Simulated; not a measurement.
## Charge state 0 of V_N in Si3N4 (P6_3/m)

Aim: the structure, spin and electronic states of V_N in Si3N4 (P6_3/m) with charge 0. The model is a cell of 126 host atoms with 1 N taken out.

Calculated with an electronic-structure code; plane-wave PAW DFT, PBEsol, PBE0 form with 0.1 exact exchange and PBE0 form with 0.2 exact exchange; relaxation and single points of a defect supercell.

Most raw output is cut from this account.

## 1. The structure

The cell holds 125 atoms: 54 Si and 71 N. Its edges and angles: a = 13.206 Å, b = 13.206 Å, c = 8.731 Å, α = 90.0°, β = 90.0°, γ = 120.0°. It derives from Si3N4 (space group P6_3/m). Nearest the centre at fractional (0.576, 0.453, 0.583): Si59 at 1.74 Å, Si100 at 1.74 Å, Si56 at 1.74 Å, N62 at 2.78 Å, N81 at 2.82 Å, N122 at 2.82 Å, N74 at 2.82 Å, N115 at 2.82 Å.

Known beforehand: the electronic dielectric constant, (4.29, 4.29, 4.37), and the static one, (8.29, 8.29, 8.25), computed on the host (DFPT, PBEsol).

The cell's shortest repeat is 8.7 Å.

The run is spin-polarised, with the moment locked to 1 μB.

## 2. Relaxation, PBEsol

Each atom starts 0.04 Å or so off its site in a random direction: a symmetric start keeps its symmetry, and would miss off-centre moves and Jahn–Teller distortions. Forces are taken at one point at (¼, ¼, ¼). The electron count is odd, so at least one spin is unpaired; this run locks the moment at 1 μB.

q0_M1.relax/input.yaml reads:

```yaml
crystal:
  lattice:
    - [11.43668372, 6.60297242, 0.0]
    - [-11.43668372, 6.60297242, 0.0]
    - [0.0, 0.0, 2.91025635]
  atoms:
    - { symbol: Si, position: [0.019501, 0.806555, 0.75] }
    - { symbol: Si, position: [0.352834, 0.473222, 0.75] }
    - { symbol: Si, position: [0.686167, 0.139889, 0.75] }
    - { symbol: Si, position: [0.212945, 0.019501, 0.25] }
    - { symbol: Si, position: [0.546278, 0.686167, 0.25] }
    - { symbol: Si, position: [0.879612, 0.352834, 0.25] }
    - { symbol: Si, position: [0.139889, 0.453722, 0.25] }
    - { symbol: Si, position: [0.473222, 0.120388, 0.25] }
    - { symbol: Si, position: [0.806555, 0.787055, 0.25] }
    - { symbol: Si, position: [0.193445, 0.212945, 0.75] }
    - { symbol: Si, position: [0.526778, 0.879612, 0.75] }
    - { symbol: Si, position: [0.860111, 0.546278, 0.75] }
    - { symbol: Si, position: [0.120388, 0.647166, 0.75] }
    - { symbol: Si, position: [0.453722, 0.313833, 0.75] }
    - { symbol: Si, position: [0.787055, 0.980499, 0.75] }
    - { symbol: Si, position: [0.313833, 0.860111, 0.25] }
    - { symbol: Si, position: [0.647166, 0.526778, 0.25] }
    - { symbol: Si, position: [0.980499, 0.193445, 0.25] }
    - { symbol: "N", position: [0.0, 0.666667, 0.75] }
    - { symbol: "N", position: [0.333333, 0.333333, 0.75] }
    - { symbol: "N", position: [0.666667, 0.0, 0.75] }
    - { symbol: "N", position: [0.0, 0.333333, 0.25] }
    - { symbol: "N", position: [0.333333, 0.0, 0.25] }
    - { symbol: "N", position: [0.666667, 0.666667, 0.25] }
    - { symbol: "N", position: [0.213458, 0.456533, 0.75] }
    - { symbol: "N", position: [0.546792, 0.123199, 0.75] }
    - { symbol: "N", position: [0.880125, 0.789866, 0.75] }
    - { symbol: "N", position: [0.090259, 0.880125, 0.25] }
    - { symbol: "N", position: [0.423592, 0.546792, 0.25] }
    - { symbol: "N", position: [0.756926, 0.213458, 0.25] }
    - { symbol: "N", position: [0.123199, 0.576408, 0.25] }
    - { symbol: "N", position: [0.456533, 0.243074, 0.25] }
    - { symbol: "N", position: [0.789866, 0.909741, 0.25] }
    - { symbol: "N", position: [0.210134, 0.090259, 0.75] }
    - { symbol: "N", position: [0.543467, 0.756926, 0.75] }
    - { symbol: "N", position: [0.876801, 0.423592, 0.75] }
    - { symbol: "N", position: [0.119875, 0.210134, 0.25] }
    - { symbol: "N", position: [0.453208, 0.876801, 0.25] }
    - { symbol: "N", position: [0.786542, 0.543467, 0.25] }
    - { symbol: "N", position: [0.243074, 0.786542, 0.75] }
    - { symbol: "N", position: [0.576408, 0.453208, 0.75] }
    - { symbol: "N", position: [0.909741, 0.119875, 0.75] }
  supercell: [1, 1, 3]
  defects: [{ vacancy: 82 }]
basis:
  ecutwfc: 420
  xc_grid: 2
hamiltonian:
  xc: pbesol
  pseudopotentials: { kind: paw, paw: { folder: soft_1 }, xc_functional: pbe }
kpoints:
  mp_grid: { grid: [1, 1, 1], shift: [0.25, 0.25, 0.25] }
magnetization:
  spin_polarized: true
  initial_magnetization: 1
  spin_locking: { lock_magnetization: hard }
scf:
  occupations: { method: fixed }
  max_iter: 80
output:
  forces: true
  charged_corrections:
    epsilon: [4.29, 4.29, 4.37]
    static_epsilon: [8.29, 8.29, 8.25]
    defect_position: [0.576408, 0.453209, 0.583333]
relax:
  f_tol: 0.015
  max_steps: 60
  random_displacement: { amplitude: 0.04, seed: 5891 }
checkpoint:
  write: "../q0_M1.relax.run"
  compress: false
  write_wavefunctions: true
  write_every: 100000
```

Started as:

```sh
$ dft run input.yaml --threads 32 --pin off --max-ram 84787MiB --backend cuda --events-out ev --progress --plain --runs-dir out --max-vram 78GiB
```

Elapsed: 11 s, on 1 × NVIDIA GB200 with 32 threads of Arm Neoverse V2, shared host; peak memory 1.9 GiB.

Relaxation path:

| step | energy less that of the first step (eV) | largest force component (eV/Å) |
| --- | --- | --- |
| 1 | 0.0000 | 2.4099 |
| 2 | -2.1278 | 1.5441 |
| 3 | -3.2661 | 1.1678 |
| 4 | -3.4481 | 0.6053 |
| 5 | -3.1882 | 1.6119 |
| 6 | -3.5171 | 0.1847 |
| 7 | -3.5234 | 0.1035 |
| 8 | -3.5260 | 0.0518 |
| 9 | -3.4829 | 0.6354 |
| 10 | -3.5264 | 0.0144 |

Relaxation steps 5, 9 were tried and not accepted.

The atoms that moved most (Å, from the sites as typed, ahead of the random displacement):

| atom | dx | dy | dz | length |
| --- | --- | --- | --- | --- |
| Si100 | 0.001 | -0.197 | -0.093 | 0.218 |
| Si56 | -0.013 | 0.139 | 0.163 | 0.214 |
| N74 | 0.001 | 0.160 | 0.119 | 0.200 |
| N122 | -0.004 | -0.116 | -0.059 | 0.130 |
| N107 | 0.031 | -0.092 | -0.071 | 0.121 |
| N115 | 0.020 | -0.033 | 0.084 | 0.093 |
| Si14 | -0.003 | 0.050 | 0.071 | 0.086 |
| N32 | 0.001 | -0.004 | 0.081 | 0.081 |

The largest force component ends at 0.0144 eV/Å, within the tolerance of 0.015 eV/Å. The energy fell by 3.53 eV, counted from the randomly displaced start.

Neighbours of the ideal centre at the end:

| atom | distance (Å) |
| --- | --- |
| Si100 | 1.558 |
| Si56 | 1.612 |
| Si59 | 1.782 |
| N74 | 2.634 |
| N122 | 2.702 |
| N62 | 2.726 |
| N107 | 2.733 |
| N81 | 2.845 |
| N115 | 2.895 |

## 3. Single point

This run also reports how far each state near the gap is spread, and the spin density at the nuclei.

q0_M1.a0/input.yaml reads:

```yaml
crystal:
  checkpoint: "../q0_M1.relax.run"
  host: checkpoint
basis:
  ecutwfc: 420
  xc_grid: 2
hamiltonian:
  xc: pbesol
  pseudopotentials: { kind: paw, paw: { folder: soft_1 }, xc_functional: pbe }
kpoints:
  mp_grid: { grid: [1, 1, 1], shift: [0.25, 0.25, 0.25] }
magnetization:
  spin_polarized: true
  initial_magnetization: 1
  spin_locking: { lock_magnetization: hard }
scf:
  occupations: { method: fixed }
  max_iter: 80
output:
  forces: true
  charged_corrections:
    epsilon: [4.29, 4.29, 4.37]
    static_epsilon: [8.29, 8.29, 8.25]
    defect_position: [0.576408, 0.453209, 0.583333]
  eigenvalues: true
  eigenstates: { localisation: true }
  efg: {}
checkpoint:
  read: "../q0_M1.relax.run"
  write: "../q0_M1.a0.run"
  compress: false
  write_wavefunctions: false
  write_every: 100000
```

Wall time 4.1 s (1 × NVIDIA GB200 with 32 threads); peak memory 1.9 GiB; 59 s of CPU time.

States next to the filling edge at the first k-point, on the run's own zero (eigenstates.tsv). The participation number counts the atoms that a state is spread over, of 125; bands count from 0.

| spin | band | energy (eV) | occupation | participation | largest share on | share |
| --- | --- | --- | --- | --- | --- | --- |
| down | 279 | 7.533 | 1.00 | 40.5 | N24 | 0.10 |
| down | 280 | 7.561 | 1.00 | 63.4 | N64 | 0.03 |
| down | 281 | 7.693 | 1.00 | 29.2 | N103 | 0.08 |
| down | 282 | 7.710 | 1.00 | 29.3 | N61 | 0.06 |
| down | 283 | 7.767 | 1.00 | 74.0 | N104 | 0.03 |
| down | 284 | 7.829 | 1.00 | 56.8 | N65 | 0.04 |
| down | 285 | 10.336 | 0.00 | 6.9 | Si59 | 0.31 |
| down | 286 | 11.392 | 0.00 | 8.9 | Si100 | 0.21 |
| down | 287 | 12.064 | 0.00 | 16.3 | Si56 | 0.17 |
| down | 288 | 12.609 | 0.00 | 97.2 | Si46 | 0.02 |
| down | 289 | 12.679 | 0.00 | 103.3 | Si52 | 0.02 |
| up | 280 | 7.555 | 1.00 | 61.1 | N64 | 0.03 |
| up | 281 | 7.676 | 1.00 | 28.8 | N103 | 0.09 |
| up | 282 | 7.708 | 1.00 | 28.4 | N105 | 0.06 |
| up | 283 | 7.761 | 1.00 | 75.2 | N104 | 0.02 |
| up | 284 | 7.822 | 1.00 | 55.2 | N65 | 0.04 |
| up | 285 | 9.565 | 1.00 | 7.1 | Si59 | 0.30 |
| up | 286 | 11.198 | 0.00 | 9.0 | Si100 | 0.21 |
| up | 287 | 11.915 | 0.00 | 14.3 | Si56 | 0.18 |
| up | 288 | 12.602 | 0.00 | 99.2 | Si57 | 0.02 |
| up | 289 | 12.664 | 0.00 | 105.0 | Si52 | 0.02 |
| up | 290 | 12.699 | 0.00 | 97.6 | Si86 | 0.02 |

Under PBEsol at one point at (¼, ¼, ¼), the highest filled state is spin up, spread over 7 of 125 atoms, and the lowest empty one, 0.77 eV above it, is spin down, spread over 7 of 125 atoms.

The largest moments in the atoms' spheres: Si59 0.09, N66 0.04, N115 0.04, N81 0.03, N124 0.03, N41 0.03 μB.

Isotropic hyperfine couplings from the contact spin densities (Fermi contact term with core polarisation, no dipolar part), the largest:

| atom | isotope | distance from the centre (Å) | contact spin density (e/Å³) | A (MHz) |
| --- | --- | --- | --- | --- |
| Si59 | 29Si | 1.78 | 5.02 | -661.1 |
| Si56 | 29Si | 1.61 | 1.28 | -167.9 |
| Si100 | 29Si | 1.56 | 0.678 | -89.3 |
| Si17 | 29Si | 4.45 | 0.340 | -44.8 |
| Si12 | 29Si | 4.43 | 0.179 | -23.6 |
| N124 | 14N | 2.94 | 0.413 | 19.8 |
| N81 | 14N | 2.84 | 0.339 | 16.2 |
| N115 | 14N | 2.89 | 0.310 | 14.8 |
| N41 | 14N | 2.93 | 0.307 | 14.7 |
| N66 | 14N | 2.92 | 0.254 | 12.2 |

## 4. Single point, PBE0 form with 0.1 exact exchange

Exact exchange opens the gap and lessens the self-interaction that spreads bound carriers; this run is a single point, since a relaxation would cost many times more. This run also reports how far each state near the gap is spread, and the spin density at the nuclei.

The sampling is now a 2×2×2 shifted mesh.

q0_M1.a10/input.yaml reads:

```yaml
crystal:
  checkpoint: "../q0_M1.relax.run"
  host: checkpoint
basis:
  ecutwfc: 420
  xc_grid: 2
hamiltonian:
  xc: { preset: pbe0, exx: 0.1 }
  pseudopotentials: { kind: paw, paw: { folder: soft_1 } }
kpoints:
  mp_grid: { grid: [2, 2, 2], shift: [0.5, 0.5, 0.5] }
magnetization:
  spin_polarized: true
  initial_magnetization: 1
  spin_locking: { lock_magnetization: hard }
scf:
  occupations: { method: fixed }
  max_iter: 80
output:
  forces: true
  charged_corrections:
    epsilon: [4.29, 4.29, 4.37]
    static_epsilon: [8.29, 8.29, 8.25]
    defect_position: [0.576408, 0.453209, 0.583333]
  eigenvalues: true
  eigenstates: { localisation: true }
  efg: {}
checkpoint:
  read: "../q0_M1.relax.run"
  write: "../q0_M1.a10.run"
  compress: false
  write_wavefunctions: false
  write_every: 100000
```

It took 59 s on 1 × NVIDIA GB200 with 32 threads; peak memory 8.6 GiB.

Under PBE0 form with 0.1 exact exchange at a 2×2×2 shifted mesh the largest force component on this structure is 0.16 eV/Å, so it isn't at rest in these settings.

Under PBE0 form with 0.1 exact exchange at the first k-point of a 2×2×2 shifted mesh, the highest filled state is spin up, spread over 7 of 125 atoms, and the lowest empty one, 1.58 eV above it, is spin down, spread over 7 of 125 atoms.

The largest moments in the atoms' spheres: Si59 0.09, N66 0.04, N115 0.04, N81 0.03, N124 0.03, N41 0.03 μB.

Isotropic hyperfine couplings from the contact spin densities (Fermi contact term with core polarisation, no dipolar part), the largest:

| atom | isotope | distance from the centre (Å) | contact spin density (e/Å³) | A (MHz) |
| --- | --- | --- | --- | --- |
| Si59 | 29Si | 1.78 | 5.24 | -690.7 |
| Si56 | 29Si | 1.61 | 1.25 | -164.0 |
| Si100 | 29Si | 1.56 | 0.591 | -77.8 |
| Si17 | 29Si | 4.45 | 0.327 | -43.0 |
| Si12 | 29Si | 4.43 | 0.174 | -22.9 |

## 5. Single point, PBE0 form with 0.2 exact exchange

q0_M1.a20/input.yaml, as its differences from q0_M1.a10/input.yaml of step 4:

```diff
@@ -7,3 +7,3 @@
 hamiltonian:
-  xc: { preset: pbe0, exx: 0.1 }
+  xc: { preset: pbe0, exx: 0.2 }
   pseudopotentials: { kind: paw, paw: { folder: soft_1 } }
@@ -29,3 +29,3 @@
   read: "../q0_M1.relax.run"
-  write: "../q0_M1.a10.run"
+  write: "../q0_M1.a20.run"
   compress: false
```

It took 58 s on 1 × NVIDIA GB200 with 32 threads; peak memory 8.5 GiB; 7.3 min of CPU time.

Under PBE0 form with 0.2 exact exchange at a 2×2×2 shifted mesh the largest force component on this structure is 0.33 eV/Å, so it isn't at rest in these settings.

Under PBE0 form with 0.2 exact exchange at the first k-point of a 2×2×2 shifted mesh, the highest filled state is spin up, spread over 7 of 125 atoms, and the lowest empty one, 2.30 eV above it, is spin down, spread over 6 of 125 atoms.

The largest moments in the atoms' spheres: Si59 0.09, N66 0.04, N115 0.04, N81 0.03, N124 0.03, N41 0.03 μB.

Contact couplings A = (2/3) μ0 ge μB gN μN ρs / (2S h), for each element's most abundant magnetic isotope:

| atom | isotope | distance from the centre (Å) | contact spin density (e/Å³) | A (MHz) |
| --- | --- | --- | --- | --- |
| Si59 | 29Si | 1.78 | 5.42 | -713.9 |
| Si56 | 29Si | 1.61 | 1.25 | -164.8 |
| Si100 | 29Si | 1.56 | 0.555 | -73.0 |
| Si17 | 29Si | 4.45 | 0.317 | -41.7 |
| Si12 | 29Si | 4.43 | 0.170 | -22.3 |

## 6. Summary of results

```
charge                                                                                            : 0
total moment                                                                                      : 1.00 μB, locked in the input
energy gained in the first finished relaxation of this state as set up                            : 3.53 eV, from the randomly displaced start
largest displacement from the ideal sites (PBEsol)                                                : 0.22 Å
atoms nearest to the centre (PBEsol)                                                              : Si 1.56, Si 1.61, Si 1.78, N 2.63, N 2.70, N 2.73, N 2.73 Å
highest filled state at the first k-point (PBEsol, one point at (¼, ¼, ¼))                        : spin up, spread over 7 of 125 atoms
lowest empty state at the first k-point (PBEsol, one point at (¼, ¼, ¼))                          : 0.77 eV above it, spin down, spread over 7 of 125 atoms
largest moment in an atom's sphere (PBEsol, one point at (¼, ¼, ¼))                               : 0.09 μB on Si59, 1.8 Å from the centre
largest contact hyperfine coupling (PBEsol, one point at (¼, ¼, ¼))                               : -661 MHz (29Si, Si59)
highest filled state at the first k-point (PBE0 form with 0.1 exact exchange, 2×2×2 shifted mesh) : spin up, spread over 7 of 125 atoms
lowest empty state at the first k-point (PBE0 form with 0.1 exact exchange, 2×2×2 shifted mesh)   : 1.58 eV above it, spin down, spread over 7 of 125 atoms
largest moment in an atom's sphere (PBE0 form with 0.1 exact exchange, 2×2×2 shifted mesh)        : 0.09 μB on Si59, 1.8 Å from the centre
highest filled state at the first k-point (PBE0 form with 0.2 exact exchange, 2×2×2 shifted mesh) : spin up, spread over 7 of 125 atoms
lowest empty state at the first k-point (PBE0 form with 0.2 exact exchange, 2×2×2 shifted mesh)   : 2.30 eV above it, spin down, spread over 6 of 125 atoms
largest moment in an atom's sphere (PBE0 form with 0.2 exact exchange, 2×2×2 shifted mesh)        : 0.09 μB on Si59, 1.8 Å from the centre
```

**Reading.** At charge 0 the cell relaxes by 3.53 eV from its start (a figure that depends in part on that start) in its first finished relaxation; after the last one (PBEsol) atoms stand up to 0.22 Å from the ideal sites; at the first k-point (PBEsol, one point at (¼, ¼, ¼)) the highest filled state is spread over 7 of 125 atoms and the lowest empty one lies 0.77 eV above it. The energy fell by 3.526 eV from the randomly displaced start; against the sites as typed, Si100 ends farthest off, by 0.22 Å. Under PBE0 form with 0.1 exact exchange at a 2×2×2 shifted mesh the largest force component on this structure is 0.16 eV/Å, so it isn't at rest in these settings. What this leaves open (PBEsol results): one k-point off the zone centre stands for the whole zone; the images are only 8.7 Å apart; PBEsol makes the gap too small and tends to spread out bound carriers.

[Logs are printed without paths, hosts, clocks, repeated set-up lines and the standing remarks that a program may print on its own settings, such as how far it seeks lower states.]

[Hosts, paths, dates, database ids (printed as entryN), source tags and the programs' standing remarks are cut or masked in the printed files.]

[A defect's name tells the site on which it was built; relaxed atoms can leave that site.]

[For some hosts the program warned that the k-mesh of the response run may be too coarse for force constants and the static dielectric constant; such warnings are not shown here.]
